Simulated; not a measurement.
AlBiSe3 sheet (P3m1):

```xyz
5
Lattice="3.9119 0.0000 0.0000 1.9560 3.3878 0.0000 0.0000 0.0000 36.8225" Properties=species:S:1:pos:R:3 pbc="T T T"
Bi    1.9560    1.1293    9.6272
Se    0.0000    0.0000   11.7508
Se    3.9119    2.2586    7.9366
Se    1.9560    1.1293   14.5620
Al    3.9119    2.2586   13.3924
```

**Question.** How large are the leading components of χ(2) far below the gap, by density functional theory with PBE, without spin-orbit coupling?

**Answer.** By program:

```csv
component,"unnamed code, PBE, with local fields (nm·pm/V)"
xxy,26.9
xxz,12.5
yyy,26.9
yyz,12.5
zzz,0.1
```

Sizes are given without sign. The space group P3m1 has no centre of inversion. A semilocal gap that is too small makes χ(2) too large.

Cells made by substitution are models, which may or may not match a known phase.

Run times and hardware (PBE, AlBiSe3, 5 atoms, k-mesh 8×8×1, cutoff 420 eV), all on 4 threads of Intel Xeon 6975P-C (Granite Rapids), shared host:

| run | wall time |
| --- | --- |
| cell relaxation | 15 s |
| SCF and bands | 10 s |
| dielectric response | 8.4 min |

[Logs are printed without paths, hosts, clocks, repeated set-up lines and the standing remarks that a program may print on its own settings, such as how far it seeks lower states.]
